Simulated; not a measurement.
# Lattice dynamics of C (Fd-3m, 2 atoms in the cell)

Task: relax C (Fd-3m, 2 atoms in the cell), then find its harmonic phonons.

Method: DFT PBE, scalar-relativistic, plane waves, PAW.

**Measured values to reproduce.**

For C, cubic diamond (undoped diamond, literature reference value), “Superconductivity in diamond” (2004, arxiv:cond-mat/0404156) quotes earlier work: lattice constant a (cubic lattice parameter, undoped diamond) 3.5664 Å [Literature comparison value quoted in a figure caption; measurement temperature and …].

For C, diamond cubic (homoepitaxial MPCVD diamond grown without added nitrogen gas, 300 K), “A Diamond Temperature Sensor Based on the Energy Level Shift of Nitrogen-Vacancy Color Centers” (2019, pmc:6915693) gives, by confocal micro-Raman, 532 nm: Raman mode (first-order Raman line of diamond (zone-centre optical phonon)) 1332.6 cm⁻¹ [epitaxial CVD layer on HPHT type Ib diamond substrate; measurement temperature not stated …].

## (1) The structure

It takes space group Fd-3m (No. 227, cubic). Conventional cell: a = 3.567 Å, b = 3.567 Å, c = 3.567 Å, α = 90.00°, β = 90.00°, γ = 90.00°. C has 4 C at 1.54 Å nearest.

Coordinates:

```cif
data_structure
_symmetry_space_group_name_H-M 'P 1'
_symmetry_Int_Tables_number 1
_cell_length_a 2.5221
_cell_length_b 2.5221
_cell_length_c 2.5221
_cell_angle_alpha 60.000
_cell_angle_beta 60.000
_cell_angle_gamma 60.000
_cell_volume 11.34
loop_
_atom_site_label
_atom_site_type_symbol
_atom_site_fract_x
_atom_site_fract_y
_atom_site_fract_z
_atom_site_occupancy
C1 C 0.00000 0.00000 0.00000 1
C2 C 0.25000 0.25000 0.25000 1
```

## (2) Bringing the structure to rest

The cell and atoms are relaxed, since residual forces and stress would shift the frequencies.

File input.yaml:

```yaml
crystal:
  lattice:
    - [0.0, 1.78337, 1.78337]
    - [1.78337, 0.0, 1.78337]
    - [1.78337, 1.78337, 0.0]
  atoms:
    - { symbol: C, position: [0.0, 0.0, 0.0] }
    - { symbol: C, position: [0.25, 0.25, 0.25] }
kpoints:
  mp_grid: { grid: [10, 10, 10] }
hamiltonian:
  xc: pbe
scf:
  occupations: { method: gaussian, width: 0.02 }
output:
  forces: true
  stress: true
  eigenvalues: true
relax:
  adjacent_minimum: "off"
  f_tol: 0.005
  max_steps: 80
  cell: { stress_tol: 0.05 }
```

Started as:

```bash
$ dft run input.yaml --threads 4 --pin off --max-ram 7168MiB --backend cpu --events-out ev --progress --plain --runs-dir out
```

Numbers of over 12 decimals in the logs are rounded to 6 here.

The log of the run:

```text
Engine: dft, x86_64-unknown-linux-gnu
Pseudopotentials: kind: paw
Pseudopotential: C, paw, valence charge 4, recommended cutoff 420 eV (normal), C.paw
Functional definition: PBE
  parameter kappa = 0.804
  parameter beta = 0.066725
  exchange = pbe_x(kappa = kappa, mu = beta*pi^2/3)
  correlation = pbe_c(beta = beta)
Crystal: 2 atoms, lattice volume = 11.344 Å³
Basis set: ecut = 420 eV, 229 PW (Γ), exchange–correlation on 36×36×36 points (8 copies of the dense FFT grid, shifted against one another)
Bands: 8, of which v1, the nominal top of the filled ones, is band 4 counted from 1 (3 counted from 0)
Symmetry: 48 space group operations
Space group: Fd-3m (ITA 227), of the structure as read, at distance tolerance 2.2e-5 Å
k-points: 47 of 1000
Non-local potential: C, projectors of the file, l = 0: 2, l = 1: 2, l = 2: 1
PAW form: soft (Blöchl's): semilocal exchange-correlation on the pseudo side does not see the compensation charge
PAW one-centre angular grid: C, 110 points (default); XC on 64 Gauss nodes
Initial density: superposition of atomic densities (neutral atoms: chi_scale 0, normalization atom), corrected by the library's trained network
Initial wavefunctions: pseudopotential atomic-orbital guess
Functional: x = pbe(κ = 0.804, μ = 0.219515), c = pbe(β = 0.066725)
SCF iter   1: F=—  HF=-501.615205 eV  |F-HF|=—  |Δ(HF+E_count)|=         —  Δρ=1.75e-3  dr2=9.03e-5  ethr=1.77e-3  ⟨swp⟩=5.3  Hψ=2514  notcnv=0
preconditioner: auto → none  [insulator: Δε(μ)=4.187 eV  Ē_g=19.631 eV  σ=0.020 eV  W_gap=1.00  n_scr=0 (ndim 8)  ℏωp=31.2 eV  f_vac=0.000  D(μ)=0.00/eV (n_scr^D=0)  ε∞_Penn≈3.5]
SCF iter   2: F=—  HF=-501.615274 eV  |F-HF|=—  |Δ(HF+E_count)|=   6.92e-5  Δρ=9.10e-4  dr2=2.56e-5  ethr=1.13e-6  ⟨swp⟩=2.0  Hψ=941  notcnv=0
SCF iter   3: F=—  HF=-501.615327 eV  |F-HF|=—  |Δ(HF+E_count)|=   5.24e-5  Δρ=1.45e-4  dr2=1.58e-6  ethr=3.20e-7  ⟨swp⟩=2.1  Hψ=554  notcnv=0
SCF iter   4: F=—  HF=-501.615326 eV  |F-HF|=—  |Δ(HF+E_count)|=   5.13e-7  Δρ=6.58e-5  dr2=2.96e-7  ethr=1.98e-8  ⟨swp⟩=1.3  Hψ=406  notcnv=0
iter 5 did not close the SCF: its close was put off for the readings that it lacked (scf_convergence_deferred on its scf_iter line)
SCF iter   5: F=-501.615326 eV  HF=-501.615326 eV  |F-HF|=3.33e-10  |Δ(HF+E_count)|=   6.05e-8  Δρ=5.58e-6  dr2=1.58e-9  ethr=3.69e-9  ⟨swp⟩=2.4  Hψ=561  notcnv=0
SCF iter   6: F=-501.615326 eV  HF=-501.615326 eV  |F-HF|=8.53e-12  |Δ(HF+E_count)|=  2.48e-10  Δρ=6.08e-7  dr2=1.33e-11  ethr=1.97e-11  ⟨swp⟩=1.2  Hψ=1150  notcnv=0
SCF 1 converged in 6 iterations: F = -501.615326 eV  dr2 = 1.33e-11
  greatest PAW one-centre occupation: 0.644 electrons in one spin orbital (limit 2), on the C atom at site 1 (counted from 0), in its partial waves of l = 0
relax step   1: F+E_penalty+E_count = -501.61532618 eV  Δ(F+E_penalty+E_count) = +0.000e0 eV  max|allowed force component| = 2.776e-17 eV/Å  Δτ_max = 0.0000 Å  P = +1.765 GPa  Ω = 11.344 Å³  (6 SCF iters, dr2 threshold 1.00e-7 eV, accepted)
Crystal: 2 atoms, lattice volume = 11.371 Å³
Initial density: handed on by an earlier stage of this run
Initial wavefunctions: those handed on with the density
iter 1 solved again at ethr=4.81e-7 eV; its pass at ethr=3.10e-3 eV (dr2=3.84e-5 eV) is discarded
SCF iter   1: F=—  HF=-501.615369 eV  |F-HF|=—  |Δ(HF+E_count)|=         —  Δρ=6.18e-4  dr2=3.71e-5  ethr=4.81e-7  ⟨swp⟩=1.0  Hψ=2726  notcnv=0
preconditioner: auto → none  [insulator: Δε(μ)=4.170 eV  Ē_g=19.595 eV  σ=0.020 eV  W_gap=1.00  n_scr=0 (ndim 8)  ℏωp=31.1 eV  f_vac=0.000  D(μ)=0.00/eV (n_scr^D=0)  ε∞_Penn≈3.5]
SCF iter   2: F=—  HF=-501.615359 eV  |F-HF|=—  |Δ(HF+E_count)|=   9.78e-6  Δρ=2.49e-4  dr2=6.33e-6  ethr=4.64e-7  ⟨swp⟩=1.0  Hψ=378  notcnv=0
iter 3 did not close the SCF: its close was put off for the readings that it lacked (scf_convergence_deferred on its scf_iter line)
SCF iter   3: F=-501.615358 eV  HF=-501.615358 eV  |F-HF|=2.68e-8  |Δ(HF+E_count)|=   1.67e-6  Δρ=2.16e-5  dr2=3.58e-8  ethr=7.92e-8  ⟨swp⟩=2.0  Hψ=564  notcnv=0
iter 4 did not close the SCF: its close was put off for the readings that it lacked (scf_convergence_deferred on its scf_iter line)
SCF iter   4: F=-501.615358 eV  HF=-501.615358 eV  |F-HF|=1.46e-9  |Δ(HF+E_count)|=   3.12e-8  Δρ=5.79e-6  dr2=3.27e-9  ethr=4.48e-10  ⟨swp⟩=2.1  Hψ=562  notcnv=0
iter 5 did not close the SCF: its close was put off for the readings that it lacked (scf_convergence_deferred on its scf_iter line)
SCF iter   5: F=-501.615358 eV  HF=-501.615358 eV  |F-HF|=1.89e-11  |Δ(HF+E_count)|=   1.08e-9  Δρ=6.67e-7  dr2=4.16e-11  ethr=4.09e-11  ⟨swp⟩=2.0  Hψ=564  notcnv=0
SCF iter   6: F=-501.615358 eV  HF=-501.615358 eV  |F-HF|=2.27e-13  |Δ(HF+E_count)|=  1.54e-11  Δρ=5.25e-8  dr2=2.52e-13  ethr=1.00e-12  ⟨swp⟩=1.0  Hψ=1093  notcnv=0
SCF 2 converged in 6 iterations: F = -501.615358 eV  dr2 = 2.52e-13
  greatest PAW one-centre occupation: 0.643 electrons in one spin orbital (limit 2), on the C atom at site 1 (counted from 0), in its partial waves of l = 0
relax step   2: F+E_penalty+E_count = -501.61535769 eV  Δ(F+E_penalty+E_count) = -3.151e-5 eV  max|allowed force component| = 1.920e-16 eV/Å  Δτ_max = 0.0000 Å  P = +0.680 GPa  Ω = 11.371 Å³  energy of the carried Pulay correction = -1.780e-4 eV  (6 SCF iters, dr2 threshold 2.00e-7 eV, accepted)
Crystal: 2 atoms, lattice volume = 11.388 Å³
iter 1 solved again at ethr=1.89e-7 eV; its pass at ethr=3.10e-3 eV (dr2=1.51e-5 eV) is discarded
SCF iter   1: F=—  HF=-501.615287 eV  |F-HF|=—  |Δ(HF+E_count)|=         —  Δρ=3.87e-4  dr2=1.46e-5  ethr=1.89e-7  ⟨swp⟩=1.0  Hψ=2725  notcnv=0
preconditioner: auto → none  [insulator: Δε(μ)=4.168 eV  Ē_g=19.572 eV  σ=0.020 eV  W_gap=1.00  n_scr=0 (ndim 8)  ℏωp=31.1 eV  f_vac=0.000  D(μ)=0.00/eV (n_scr^D=0)  ε∞_Penn≈3.5]
SCF iter   2: F=—  HF=-501.615283 eV  |F-HF|=—  |Δ(HF+E_count)|=   3.66e-6  Δρ=1.56e-4  dr2=2.49e-6  ethr=1.82e-7  ⟨swp⟩=1.0  Hψ=378  notcnv=0
iter 3 did not close the SCF: its close was put off for the readings that it lacked (scf_convergence_deferred on its scf_iter line)
SCF iter   3: F=-501.615283 eV  HF=-501.615283 eV  |F-HF|=1.05e-8  |Δ(HF+E_count)|=   6.58e-7  Δρ=1.35e-5  dr2=1.40e-8  ethr=3.11e-8  ⟨swp⟩=2.0  Hψ=564  notcnv=0
iter 4 did not close the SCF: its close was put off for the readings that it lacked (scf_convergence_deferred on its scf_iter line)
SCF iter   4: F=-501.615283 eV  HF=-501.615283 eV  |F-HF|=5.69e-10  |Δ(HF+E_count)|=   1.22e-8  Δρ=3.62e-6  dr2=1.28e-9  ethr=1.75e-10  ⟨swp⟩=2.1  Hψ=563  notcnv=0
iter 5 did not close the SCF: its close was put off for the readings that it lacked (scf_convergence_deferred on its scf_iter line)
SCF iter   5: F=-501.615283 eV  HF=-501.615283 eV  |F-HF|=7.22e-12  |Δ(HF+E_count)|=  4.22e-10  Δρ=4.16e-7  dr2=1.62e-11  ethr=1.60e-11  ⟨swp⟩=2.0  Hψ=564  notcnv=0
SCF iter   6: F=-501.615283 eV  HF=-501.615283 eV  |F-HF|=3.41e-13  |Δ(HF+E_count)|=  3.87e-12  Δρ=3.25e-8  dr2=9.15e-14  ethr=1.00e-12  ⟨swp⟩=1.0  Hψ=940  notcnv=0
SCF 3 converged in 6 iterations: F = -501.615283 eV  dr2 = 9.15e-14
relax step   3: F+E_penalty+E_count = -501.61528278 eV  Δ(F+E_penalty+E_count) = +7.491e-5 eV  max|allowed force component| = 2.128e-16 eV/Å  Δτ_max = 0.0000 Å  P = +0.003 GPa  Ω = 11.388 Å³  energy of the carried Pulay correction = -2.897e-4 eV  (6 SCF iters, dr2 threshold 2.00e-7 eV, accepted)
Initial wavefunctions: pseudopotential atomic-orbital guess (no wavefunctions were taken with the density)
iter 1 solved again at ethr=2.11e-8 eV; its pass at ethr=3.10e-3 eV (dr2=1.68e-6 eV) is discarded
SCF iter   1: F=—  HF=-501.615618 eV  |F-HF|=—  |Δ(HF+E_count)|=         —  Δρ=4.02e-5  dr2=2.65e-8  ethr=2.11e-8  ⟨swp⟩=3.3  Hψ=3684  notcnv=0
preconditioner: auto → none  [insulator: Δε(μ)=4.169 eV  Ē_g=19.572 eV  σ=0.020 eV  W_gap=1.00  n_scr=0 (ndim 8)  ℏωp=31.1 eV  f_vac=0.000  D(μ)=0.00/eV (n_scr^D=0)  ε∞_Penn≈3.5]
SCF iter   2: F=—  HF=-501.615620 eV  |F-HF|=—  |Δ(HF+E_count)|=   2.36e-6  Δρ=2.00e-5  dr2=5.98e-9  ethr=3.32e-10  ⟨swp⟩=2.0  Hψ=540  notcnv=0
SCF iter   3: F=—  HF=-501.615621 eV  |F-HF|=—  |Δ(HF+E_count)|=   1.43e-8  Δρ=1.06e-6  dr2=2.07e-11  ethr=7.47e-11  ⟨swp⟩=2.3  Hψ=549  notcnv=0
iter 4 did not close the SCF: its close was put off for the readings that it lacked (scf_convergence_deferred on its scf_iter line)
SCF iter   4: F=-501.615621 eV  HF=-501.615621 eV  |F-HF|=2.27e-13  |Δ(HF+E_count)|=  5.08e-11  Δρ=4.75e-8  dr2=5.43e-14  ethr=1.00e-12  ⟨swp⟩=1.4  Hψ=426  notcnv=0
iter 5 did not close the SCF: its close was put off for the readings that it lacked (scf_convergence_deferred on its scf_iter line)
SCF iter   5: F=-501.615621 eV  HF=-501.615621 eV  |F-HF|=5.68e-14  |Δ(HF+E_count)|=  1.14e-13  Δρ=3.48e-9  dr2=5.71e-16  ethr=1.00e-12  ⟨swp⟩=1.0  Hψ=376  notcnv=0
iter 6 did not close the SCF: its close was put off for the readings that it lacked (scf_convergence_deferred on its scf_iter line)
SCF iter   6: F=-501.615621 eV  HF=-501.615621 eV  |F-HF|=3.41e-13  |Δ(HF+E_count)|=  1.14e-13  Δρ=5.53e-10  dr2=1.93e-17  ethr=1.00e-12  ⟨swp⟩=1.0  Hψ=376  notcnv=0
iter 7 did not close the SCF: its close was put off for the readings that it lacked (scf_convergence_deferred on its scf_iter line)
SCF iter   7: F=-501.615621 eV  HF=-501.615621 eV  |F-HF|=0.00e0  |Δ(HF+E_count)|=  3.41e-13  Δρ=1.06e-10  dr2=1.14e-18  ethr=1.00e-12  ⟨swp⟩=1.0  Hψ=376  notcnv=0
SCF iter   8: F=-501.615621 eV  HF=-501.615621 eV  |F-HF|=2.27e-13  |Δ(HF+E_count)|=  1.71e-13  Δρ=1.02e-11  dr2=9.52e-21  ethr=1.00e-12  ⟨swp⟩=1.4  Hψ=962  notcnv=0
SCF 4 converged in 8 iterations: F = -501.615621 eV  dr2 = 9.52e-21
relax step   4: F+E_penalty+E_count = -501.61562050 eV  Δ(F+E_penalty+E_count) = -3.377e-4 eV  max|allowed force component| = 4.857e-17 eV/Å  Δτ_max = 0.0000 Å  P = +0.044 GPa  Ω = 11.388 Å³  stress off target by 4.40e-2 GPa  SCF on the basis re-selected at this cell (its energy is not comparable with the rows above)  (8 SCF iters)
basis re-selected at this cell: Δ(F+E_penalty+E_count) = -3.377e-4 eV, ΔP = +0.041 GPa vs the last step (what re-selecting the basis moved, of the pressure what is left beyond the Pulay correction that the steps carried, after the strain that the cell walked since its last selection, with what the two solves' SCF thresholds leave and, on support functions, any second-order correction that the steps lacked; it is no m [...]
SCF converged after 8 iterations
Free energy (F): -501.615621 eV
Harris-Foulkes:  -501.615621 eV  (|F-HF|=2.27e-13)
Internal energy: -501.615621 eV  (E = F + TS)
E sigma→0 (E₀):  -501.615621 eV
Fermi energy:    15.330371 eV
--- Per-component energies (eV) ---
  E_band       = 34.332803
  E_kinetic    = 184.265722
  E_local      = -122.687895  (includes V_loc(G=0)·N_el)
  E_nonlocal   = 53.268151
  E_hartree    = 26.823853
  E_xc         = -97.360993
  E_vxc        = -120.864591  (∫ρ·V_xc dr)
  E_paw        = -198.419719  (= ΣΔE_a)
  E_vpaw       = -13.296306  (= ΣTr[D̂ρ^β])
  E_aug_tail   = 0.000018  (compensation charges beyond the density's cutoff)
  E_ewald      = -347.504756
  E_smearing   = -0.000000  (= −TS)
  E_closure    = 0.000000  (closes the sum)
  Σ components = -501.615621   (vs F -501.615621, Δ=0.00e0)
--- Forces (eV/Å), atoms counted from 1 ---
  atom   1  C      0.00000000     0.00000000     0.00000000
  atom   2  C     -0.00000000    -0.00000000    -0.00000000
  max |Σ_I F_I| component: 4.16e-17 eV/Å
--- Stress (GPa, compression-positive) ---
        0.043974      -0.000000      -0.000000
       -0.000000       0.043974      -0.000000
       -0.000000      -0.000000       0.043974
  P = ⅓ Tr σ = 0.0440 GPa (0.440 kbar)
--- Band table (eV; the first three rows and the last of 47) ---
  k-point 0: bands = ["-8.1806", "13.2457", "13.2457", "13.2457", "18.8286", "18.8286", "18.8286", "26.4339"]
  k-point 1: bands = ["-7.9047", "11.5735", "12.8006", "12.8006", "19.4125", "19.4125", "19.7652", "26.6776"]
  k-point 2: bands = ["-7.0820", "8.3766", "11.9247", "11.9247", "20.5381", "20.5381", "20.9525", "27.3564"]
  k-point 46: bands = ["1.1907", "1.1907", "5.1507", "5.1507", "22.6018", "22.6018", "26.6788", "26.6788"]
--- Relaxed structure (3 steps of the walk, 3 accepted, 1 SCFs on fresh bases) ---
  F+E_penalty+E_count = -501.61562050 eV   max|allowed force component| = 4.857e-17 eV/Å   (the final SCF, on the basis selected at the relaxed cell)
  cell:  # Å, volume = 11.3885 Å³
    - [0, 1.785713, 1.785713]
    - [1.785713, 0, 1.785713]
    - [1.785713, 1.785713, 0]
  atoms:
    - { symbol: C, position: [0, 0, 0] }
    - { symbol: C, position: [0.25, 0.25, 0.25] }
```

Run time: 0.43 s. Hardware: 4 threads of AMD EPYC 9R45, shared host; peak memory 0.33 GiB.

The steps of the relaxation:

| step | energy less that of the first step (eV) | largest force component (eV/Å) | pressure (GPa) | volume (Å³) |
| --- | --- | --- | --- | --- |
| 1 | 0.0000 | 0.0000 | 1.76 | 11.34 |
| 2 | 0.0000 | 0.0000 | 0.68 | 11.37 |
| 3 | 0.0000 | 0.0000 | 0.00 | 11.39 |
| 4* | -0.0003 | 0.0000 | 0.04 | 11.39 |

Relaxation steps marked * repeat the geometry before them on a plane-wave basis chosen anew for their cell, so energy and pressure can jump there.

Forces are held to the 48 operations that the run works with; a distortion that breaks them can't arise in this run.

| conventional cell, symmetrised | before | after | change |
| --- | --- | --- | --- |
| a (Å) | 3.567 | 3.571 | +0.1 % |
| b (Å) | 3.567 | 3.571 | +0.1 % |
| c (Å) | 3.567 | 3.571 | +0.1 % |
| volume (Å³/atom) | 5.67 | 5.69 | +0.4 % |

The relaxed structure:

```
C
1.0
     0.00000    1.78571    1.78571
     1.78571    0.00000    1.78571
     1.78571    1.78571    0.00000
C
2
Cartesian
  0.0000 0.0000 0.0000
  0.8929 0.8929 0.8929
```

Numbers from this step:

| Item | Value |
| --- | --- |
| pressure | 0.04397 GPa |
| gap on the k-mesh | 4.169 eV |
| volume per atom | 5.694 Å³ |
| direct gap on mesh | 5.583 eV |

In this step the volume went from 5.67 to 5.69 Å³/atom.

(Continued in part 2 of 2.)

[Logs are printed without paths, hosts, clocks, repeated set-up lines and the standing remarks that a program may print on its own settings, such as how far it seeks lower states.]

[Hosts, paths, dates, database ids (printed as entryN), source tags and the programs' standing remarks are cut or masked in the printed files.]
